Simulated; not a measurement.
# RbPO3 (Pnma): the host for defect calculations, part 2 of 2

Aim: the runs on the perfect crystal RbPO3 (Pnma) that a defect calculation needs first.

Plane-wave PAW DFT, PBEsol; relaxation of the host's cell and atoms (the session's first sound run).

So far: Set-up; Host cell relaxation. The relaxed cell has a, b, c = 4.517, 6.087, 12.877 Å (conventional setting).

**3. Dielectric tensors of the host**

This step: plane-wave PAW DFPT, PBEsol; dielectric tensors, Born charges and zone-centre modes of the host.

File eps/input.yaml:

```yaml
crystal:
  lattice:
    - [4.5173945514, 0.0, 0.0]
    - [0.0, 6.0874092298, 0.0]
    - [0.0, 0.0, 12.8773500338]
  atoms:
    - { symbol: Rb, position: [0.226579905, 0.75, 0.5923195882] }
    - { symbol: Rb, position: [0.726579905, 0.75, 0.9076804118] }
    - { symbol: Rb, position: [0.773420095, 0.25, 0.4076804118] }
    - { symbol: Rb, position: [0.273420095, 0.25, 0.0923195882] }
    - { symbol: P, position: [0.6758788091, 0.25, 0.6750119037] }
    - { symbol: P, position: [0.1758788091, 0.25, 0.8249880963] }
    - { symbol: P, position: [0.3241211909, 0.75, 0.3249880963] }
    - { symbol: P, position: [0.8241211909, 0.75, 0.1750119037] }
    - { symbol: O, position: [0.3302319823, 0.25, 0.7112269124] }
    - { symbol: O, position: [0.8302319823, 0.25, 0.7887730876] }
    - { symbol: O, position: [0.6697680177, 0.75, 0.2887730876] }
    - { symbol: O, position: [0.1697680177, 0.75, 0.2112269124] }
    - { symbol: O, position: [0.2670427074, 0.5380058184, 0.3802617188] }
    - { symbol: O, position: [0.7670427074, 0.9619941816, 0.1197382812] }
    - { symbol: O, position: [0.7329572926, 0.0380058184, 0.6197382812] }
    - { symbol: O, position: [0.2329572926, 0.4619941816, 0.8802617188] }
    - { symbol: O, position: [0.7670427074, 0.5380058184, 0.1197382812] }
    - { symbol: O, position: [0.2670427074, 0.9619941816, 0.3802617188] }
    - { symbol: O, position: [0.2329572926, 0.0380058184, 0.8802617188] }
    - { symbol: O, position: [0.7329572926, 0.4619941816, 0.6197382812] }
basis:
  ecutwfc: 420
hamiltonian:
  xc: pbesol
kpoints:
  mp_grid: { grid: [5, 4, 2] }
scf:
  occupations: { method: fixed }
  max_iter: 100
phonons:
  method: dfpt
  dielectric: true
  rigid_motions: translations
```

Started as:

```console
dft run input.yaml --threads 2 --pin off --max-ram 3768MiB --backend cpu --events-out ev --progress --plain --runs-dir out
```

Numbers of over 12 decimals in the logs are rounded to 6 here.

Log:

```text
[...]
Crystal: 20 atoms, lattice volume = 354.117 Å³
Basis set: ecut = 420 eV, 6933 PW (Γ), exchange–correlation on 64×96×180 points (8 copies of the dense FFT grid, shifted against one another)
Bands: 84, of which v1, the nominal top of the filled ones, is band 64 counted from 1 (63 counted from 0)
Symmetry: 8 space group operations
k-points: 22 of 40 (irreducible under 1 space group operation, time reversal used)
[...]
SCF iter   1: F=—  HF=-22573.912570 eV  |F-HF|=—  |Δ(HF+E_count)|=         —  Δρ=8.53e-3  dr2=1.89e-1  ethr=1.77e-3  ⟨swp⟩=5.6  Hψ=7475  notcnv=0  defer=383
[...]
SCF iter   9: F=-22573.866360 eV  HF=-22573.866360 eV  |F-HF|=1.02e-10  |Δ(HF+E_count)|=   2.50e-9  Δρ=1.10e-7  dr2=4.62e-11  ethr=1.00e-12  ⟨swp⟩=24.9  Hψ=18818  notcnv=0
SCF 1 converged in 9 iterations: F = -22573.866360 eV  dr2 = 4.62e-11
[...]
NSCF: frozen V_eff on 4 k-points
[...]
DFPT response loops at Γ: preconditioner auto → none (the input reference at scf.mixing.eps_inf says where Resta's filter doesn't serve); β = 0.50; Broyden in place of MSR1
the run's response loops start from zero, take more passes and end by a threshold: the memory limit or budget leaves too little room for the subspace of the ground state's own states beside the solves, or none could be made (phonons.method)
SCF converged after 9 iterations
Free energy (F): -22573.866360 eV
[...]
Internal energy: -22573.866360 eV  (E = F + TS)
E sigma→0 (E₀):  -22573.866360 eV
Fermi energy:    2.517104 eV
[...]
--- Band table (eV; the first three rows and the last of 22) ---
[...]
[... further k-points left out ...]
--- Phonons (Γ-DFPT): 12 representative perturbations + reference, on 22 of 40 k-points (Σ response iterations 103) ---
  k mesh reduced under 1 symmetry operation, with k and −k counted as one. Each operation leaves every solved perturbation unchanged. A smaller set is not considered because the run solves the response to a homogeneous field
  ASR residual: 1.603e-4 → 0.000e0 eV/Å²; symmetrization residual: 1.515e-5 eV/Å²
  ASR residual per site (eV/Å²): 1.60e-4 1.60e-4 1.60e-4 1.60e-4 7.62e-6 7.62e-6 7.62e-6 7.62e-6 4.29e-5 4.29e-5 4.29e-5 4.29e-5 4.55e-5 4.55e-5 4.55e-5 4.55e-5 4.55e-5 4.55e-5 4.55e-5 4.55e-5
  Γ frequencies (cm⁻¹): -45.55 -10.70 0.00 0.00 0.00 8.09 36.28 37.80 43.58 60.93 69.40 74.03 76.06 77.80 86.38 88.33 92.31 100.68 103.53 103.62 105.40 105.90 119.99 124.15 203.29 212.11 265.97 267.38 269.13 270.00 369.58 370.23 385.45 388.56 401.68 402.10 [...]
  ε∞ (high-frequency dielectric tensor):
        2.357845     0.000000     0.000000
        0.000000     2.307706     0.000000
        0.000000     0.000000     2.297271
  softest optical mode at Γ: -45.55 cm⁻¹; the repairs (sum rule, projections) moved no ω² at Γ by more than (4.06 cm⁻¹)²
  Born effective charges Z* (e; rows j = field, columns β = displacement):
    site 0:
         1.25378   -0.00000   -0.00168
        -0.00000    1.32436    0.00000
        -0.02064   -0.00000    1.18010
    site 1:
         1.25378   -0.00000    0.00168
        -0.00000    1.32436    0.00000
         0.02064   -0.00000    1.18010
    site 2:
         1.25378   -0.00000   -0.00168
        -0.00000    1.32436    0.00000
        -0.02064   -0.00000    1.18010
    site 3:
         1.25378   -0.00000    0.00168
        -0.00000    1.32436    0.00000
         0.02064   -0.00000    1.18010
    site 4:
         3.63135   -0.00000    0.37103
        -0.00000    2.85482    0.00000
        -0.51778   -0.00000    3.23046
    site 5:
         3.63135   -0.00000   -0.37103
        -0.00000    2.85482    0.00000
         0.51778   -0.00000    3.23046
    site 6:
         3.63135   -0.00000    0.37103
        -0.00000    2.85482    0.00000
        -0.51778   -0.00000    3.23046
    site 7:
         3.63135   -0.00000   -0.37103
        -0.00000    2.85482    0.00000
         0.51778   -0.00000    3.23046
    site 8:
        -2.55337   -0.00000    1.16767
        -0.00000   -0.80568    0.00000
         0.91247   -0.00000   -1.81455
    site 9:
        -2.55337   -0.00000   -1.16767
        -0.00000   -0.80568    0.00000
        -0.91247   -0.00000   -1.81455
    site 10:
        -2.55337   -0.00000    1.16767
        -0.00000   -0.80568    0.00000
         0.91247   -0.00000   -1.81455
    site 11:
        -2.55337   -0.00000   -1.16767
        -0.00000   -0.80568    0.00000
        -0.91247   -0.00000   -1.81455
    site 12:
        -1.16588   -0.08805   -0.00538
        -0.09196   -1.68675    0.30388
         0.14072    0.41523   -1.29801
    site 13:
        -1.16588    0.08805    0.00538
         0.09196   -1.68675    0.30388
        -0.14072    0.41523   -1.29801
    site 14:
        -1.16588    0.08805   -0.00538
         0.09196   -1.68675   -0.30388
         0.14072   -0.41523   -1.29801
    site 15:
        -1.16588   -0.08805    0.00538
        -0.09196   -1.68675   -0.30388
        -0.14072   -0.41523   -1.29801
    site 16:
        -1.16588   -0.08805    0.00538
        -0.09196   -1.68675   -0.30388
        -0.14072   -0.41523   -1.29801
    site 17:
        -1.16588    0.08805   -0.00538
         0.09196   -1.68675   -0.30388
         0.14072   -0.41523   -1.29801
    site 18:
        -1.16588    0.08805    0.00538
         0.09196   -1.68675    0.30388
        -0.14072    0.41523   -1.29801
    site 19:
        -1.16588   -0.08805   -0.00538
        -0.09196   -1.68675    0.30388
         0.14072    0.41523   -1.29801
  Z* charge neutrality: 1.758e-4 e pre-enforcement
  k-mesh period / interband length: 22.6 Å / 1.11 Å = 20.30 at k = (0.0000, 0.0000, 0.0000), direct gap 4.914 eV — 14 or more, which is no proof of convergence
  optical modes at Γ without the LO–TO term, one row a degenerate level:
      ω (cm⁻¹)  modes    IR ((D/Å)²/amu)
        -45.55      1             0.0050
        -10.70      1             0.0000
          8.09      1             0.0000
         36.28      1             0.0000
         37.80      1             0.0000
         43.58      1             0.0000
         60.93      1             0.0000
         69.40      1             0.1046
         74.03      1             0.0000
         76.06      1             0.0000
         77.80      1             0.0708
         86.38      1             3.9396
         88.33      1             0.0000
         92.31      1             0.0000
        100.68      1             0.0000
        103.53      1             4.8243
        103.62      1             0.0000
        105.40      1             2.5674
        105.90      1             0.0000
        119.99      1             0.0000
        124.15      1             0.0000
        203.29      1             0.0000
        212.11      1             0.9197
        265.97      1             0.0375
        267.38      1             0.0101
        269.13      1             0.0000
        270.00      1             0.0000
        369.58      1             0.0000
        370.23      1             0.0000
        385.45      1             0.0000
        388.56      1             7.6787
        401.68      1             0.0000
        402.10      1             0.0000
        427.91      1             5.9784
        435.10      1             0.0000
        487.43      1             0.0000
        489.35      1            32.8403
        504.21      1             3.5662
        504.75      1             0.0000
        562.27      1             3.8387
        568.64      1             0.0000
        608.79      1             0.0000
        612.05      1             4.6597
        728.80      1             3.6592
        733.33      1             0.0000
        835.31      1            51.3957
        835.31      1             0.0000
        976.53      1            17.5600
        989.11      1             0.0000
       1054.98      1            43.7530
       1117.78      1             0.0000
       1118.48      1             2.5045
       1119.22      1             0.0000
       1213.74      1             0.0000
       1221.85      1            55.4715
       1222.16      1             0.0000
       1230.38      1             0.0000
  optical modes at Γ + LO–TO along q̂ = [1.0000, 0.0000, 0.0000]:
      ω (cm⁻¹)  modes    IR ((D/Å)²/amu)
        -45.55      1             0.0050
        -10.70      1             0.0000
          8.09      1             0.0000
         36.28      1             0.0000
         37.80      1             0.0000
         43.58      1             0.0000
         60.93      1             0.0000
         69.40      1             0.1046
         74.03      1             0.0000
         76.06      1             0.0000
         78.17      1             0.0074
         86.38      1             3.9396
         88.33      1             0.0000
         92.31      1             0.0000
        100.68      1             0.0000
        103.53      1             4.8243
        103.62      1             0.0000
        105.90      1             0.0000
        119.99      1             0.0000
        121.42      1             0.7758
        124.15      1             0.0000
        203.29      1             0.0000
        215.39      1             0.3252
        265.97      1             0.0375
        267.38      1             0.0101
        269.13      1             0.0000
        270.00      1             0.0000
        369.58      1             0.0000
        370.23      1             0.0000
        385.45      1             0.0000
        399.44      1             1.3909
        401.68      1             0.0000
        402.10      1             0.0000
        427.91      1             5.9784
        435.10      1             0.0000
        487.43      1             0.0000
        504.21      1             3.5662
        504.75      1             0.0000
        549.59      1            15.3524
        562.27      1             3.8387
        568.64      1             0.0000
        608.79      1             0.0000
        624.55      1             7.0697
        728.80      1             3.6592
        733.33      1             0.0000
        835.31      1             0.0000
        926.46      1            71.7683
        976.53      1            17.5600
        989.11      1             0.0000
       1054.98      1            43.7530
       1117.78      1             0.0000
       1119.22      1             0.0000
       1122.90      1             5.9471
       1213.74      1             0.0000
       1221.85      1            55.4715
       1222.16      1             0.0000
       1230.38      1             0.0000
  optical modes at Γ + LO–TO along q̂ = [0.0000, 1.0000, 0.0000]:
      ω (cm⁻¹)  modes    IR ((D/Å)²/amu)
        -45.48      1             0.0011
        -10.70      1             0.0000
          8.09      1             0.0000
         36.28      1             0.0000
         37.80      1             0.0000
         43.58      1             0.0000
         60.93      1             0.0000
         69.40      1             0.1046
         74.03      1             0.0000
         76.06      1             0.0000
         77.80      1             0.0708
         86.38      1             3.9396
         88.33      1             0.0000
         92.31      1             0.0000
        100.68      1             0.0000
        103.62      1             0.0000
        105.40      1             2.5674
        105.90      1             0.0000
        119.99      1             0.0000
        124.15      1             0.0000
        147.53      1             3.7019
        203.29      1             0.0000
        212.11      1             0.9197
        266.17      1             0.0422
        267.38      1             0.0101
        269.13      1             0.0000
        270.00      1             0.0000
        369.58      1             0.0000
        370.23      1             0.0000
        385.45      1             0.0000
        388.56      1             7.6787
        401.68      1             0.0000
        402.10      1             0.0000
        427.91      1             5.9784
        435.10      1             0.0000
        487.43      1             0.0000
        489.35      1            32.8403
        504.75      1             0.0000
        512.78      1             3.1235
        562.27      1             3.8387
        568.64      1             0.0000
        608.79      1             0.0000
        612.05      1             4.6597
        728.80      1             3.6592
        733.33      1             0.0000
        835.31      1            51.3957
        835.31      1             0.0000
        976.53      1            17.5600
        989.11      1             0.0000
       1054.98      1            43.7530
       1117.78      1             0.0000
       1118.48      1             2.5045
       1119.22      1             0.0000
       1213.74      1             0.0000
       1222.16      1             0.0000
       1230.38      1             0.0000
       1280.56      1            57.0359
  optical modes at Γ + LO–TO along q̂ = [0.0000, 0.0000, 1.0000]:
      ω (cm⁻¹)  modes    IR ((D/Å)²/amu)
        -45.55      1             0.0050
        -10.70      1             0.0000
          8.09      1             0.0000
         36.28      1             0.0000
         37.80      1             0.0000
         43.58      1             0.0000
         60.93      1             0.0000
         69.77      1             0.0037
         74.03      1             0.0000
         76.06      1             0.0000
         77.80      1             0.0708
         88.33      1             0.0000
         92.31      1             0.0000
        100.68      1             0.0000
        103.53      1             4.8243
        103.62      1             0.0000
        105.40      1             2.5674
        105.90      1             0.0000
        119.99      1             0.0000
        124.15      1             0.0000
        124.77      1             2.3775
        203.29      1             0.0000
        212.11      1             0.9197
        265.97      1             0.0375
        267.42      1             0.0070
        269.13      1             0.0000
        270.00      1             0.0000
        369.58      1             0.0000
        370.23      1             0.0000
        385.45      1             0.0000
        388.56      1             7.6787
        401.68      1             0.0000
        402.10      1             0.0000
        435.10      1             0.0000
        442.41      1             3.8285
        487.43      1             0.0000
        489.35      1            32.8403
        504.21      1             3.5662
        504.75      1             0.0000
        568.64      1             0.0000
        570.20      1             3.0176
        608.79      1             0.0000
        612.05      1             4.6597
        733.33      1             0.0000
        734.26      1             2.5170
        835.31      1            51.3957
        835.31      1             0.0000
        989.11      1             0.0000
        989.60      1             5.0057
       1117.78      1             0.0000
       1118.48      1             2.5045
       1119.22      1             0.0000
       1120.82      1            62.0867
       1213.74      1             0.0000
       1221.85      1            55.4715
       1222.16      1             0.0000
       1230.38      1             0.0000
```

The job ended after 11 min (2 threads of Intel Xeon 6975P-C (Granite Rapids), shared host; peak memory 2.7 GiB; 22 min of CPU time).

**4. Outcome**

| Property | Result |
| --- | --- |
| primitive cell vectors, lengths | 4.517, 6.087, 12.877 Å |

**Reading.** The cell grew by 0.8 % in volume. First to last step the energy falls by 0.063 eV, across changes of basis; the largest move, 0.040 Å, is that of Rb2 and 3 other atoms alike. An imaginary zone-centre mode shows that the symmetric cell is unstable. The k-mesh can miss the band edges, so this gap is an upper bound at this level. All at zero temperature.

[Logs are printed without paths, hosts, clocks, repeated set-up lines and the standing remarks that a program may print on its own settings, such as how far it seeks lower states.]

[Hosts, paths, dates, database ids (printed as entryN), source tags and the programs' standing remarks are cut or masked in the printed files.]

[Runs of the host that timed out are not shown.]

[For some hosts the program warned that the k-mesh of the response run may be too coarse for force constants and the static dielectric constant; such warnings are not always shown.]
